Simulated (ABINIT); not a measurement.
Two runs on Sr3SbN (Pm-3m).

```cif
data_structure
_symmetry_space_group_name_H-M 'P 1'
_symmetry_Int_Tables_number 1
_cell_length_a 5.1950
_cell_length_b 5.1950
_cell_length_c 5.1950
_cell_angle_alpha 90.000
_cell_angle_beta 90.000
_cell_angle_gamma 90.000
_cell_volume 140.20
loop_
_atom_site_label
_atom_site_type_symbol
_atom_site_fract_x
_atom_site_fract_y
_atom_site_fract_z
_atom_site_occupancy
Sr1 Sr 0.00000 0.50000 0.50000 1
Sr2 Sr 0.50000 0.50000 0.00000 1
Sr3 Sr 0.50000 0.00000 0.50000 1
Sb4 Sb 0.00000 0.00000 0.00000 1
N5 N 0.50000 0.50000 0.50000 1
```

The cell and positions are those that the Materials Project relaxed with its own functionals (PBE, PBE+U or r2SCAN), kept fixed. Spin-orbit coupling is left out unless a run names it.

The first (ABINIT, G0W0 on LDA, norm-conserving files, 2×2×2 mesh, 158 bands, screening to 130.6 eV, Godby-Needs plasmon pole) moved the gap on the mesh from 0.25 eV to 0.42 eV.

What gap does the second give (ABINIT, evGW0 on LDA, norm-conserving files, 2×2×2 mesh, 158 bands, screening to 130.6 eV, Godby-Needs plasmon pole, carried to self-consistency)?

0.44 eV, that is +0.02 eV from the first. Updating the levels in G widens the gap a little.

The 2×2×2 mesh is coarse for this cell, which bears on the long-range parts of exchange and screening.

With atoms this heavy and so narrow a gap, spin-orbit coupling can invert the bands. These scalar-relativistic gaps are then model values, not to be set against experiment, and a spin-orbit change taken from DFT can't simply be added.

Wall times in the study that this comes from, which may hold more runs than are used here (ABINIT, LDA, Sr3SbN, 5 atoms, cutoff 40 Ha), on shared hosts:

| run | k-mesh | bands | screening cutoff | frequencies | hardware | runs | wall time |
| --- | --- | --- | --- | --- | --- | --- | --- |
| SCF | 4×4×4 | – | – | – | 8 MPI ranks of Arm Neoverse N1 | 1 | 1.8 min |
| states at fixed density | 2×2×2 | 172 | – | – | 4 MPI ranks × 2 threads of Arm Neoverse N1 | 1 | 2.3 min |
| screening | 2×2×2 | 158 | 4.8 Ha | plasmon pole | 8 MPI ranks of Arm Neoverse N1 | 1 | 91 s |
| G0W0 self-energy | 2×2×2 | 158 | 4.8 Ha | plasmon pole | 8 MPI ranks of Arm Neoverse N1 | 1 | 16 s |
| evGW0 self-energy, one cycle | 2×2×2 | 158 | 4.8 Ha | plasmon pole | 8 MPI ranks of Arm Neoverse N1 | 2 | 3.5 to 3.6 min each |

Each time is that of one step. Some steps read the files of earlier runs, which need not all be listed here.

[Paths, hosts, dates, memory and timing lines, banners, echoed tables and standing remarks are left out of the program output.]

[Logs are printed without paths, hosts, clocks, repeated set-up lines and the standing remarks that a program may print on its own settings, such as how far it seeks lower states.]

[Runs of the session that timed out or met a known fault of the program may be left out.]

[Hosts, paths, dates, database ids (printed as entryN), source tags and the programs' standing remarks are cut or masked in the printed files.]

[G0W0 gaps are taken among the corrected bands and points alone; a level outside them can change the order at an edge.]

[Where the unnamed code stands beside ABINIT at settings called matched, ABINIT's density can come from a denser mesh and the files from another edition; pairs whose starting gaps differed by over 0.03 eV were left out, so agreement reads better than it is.]
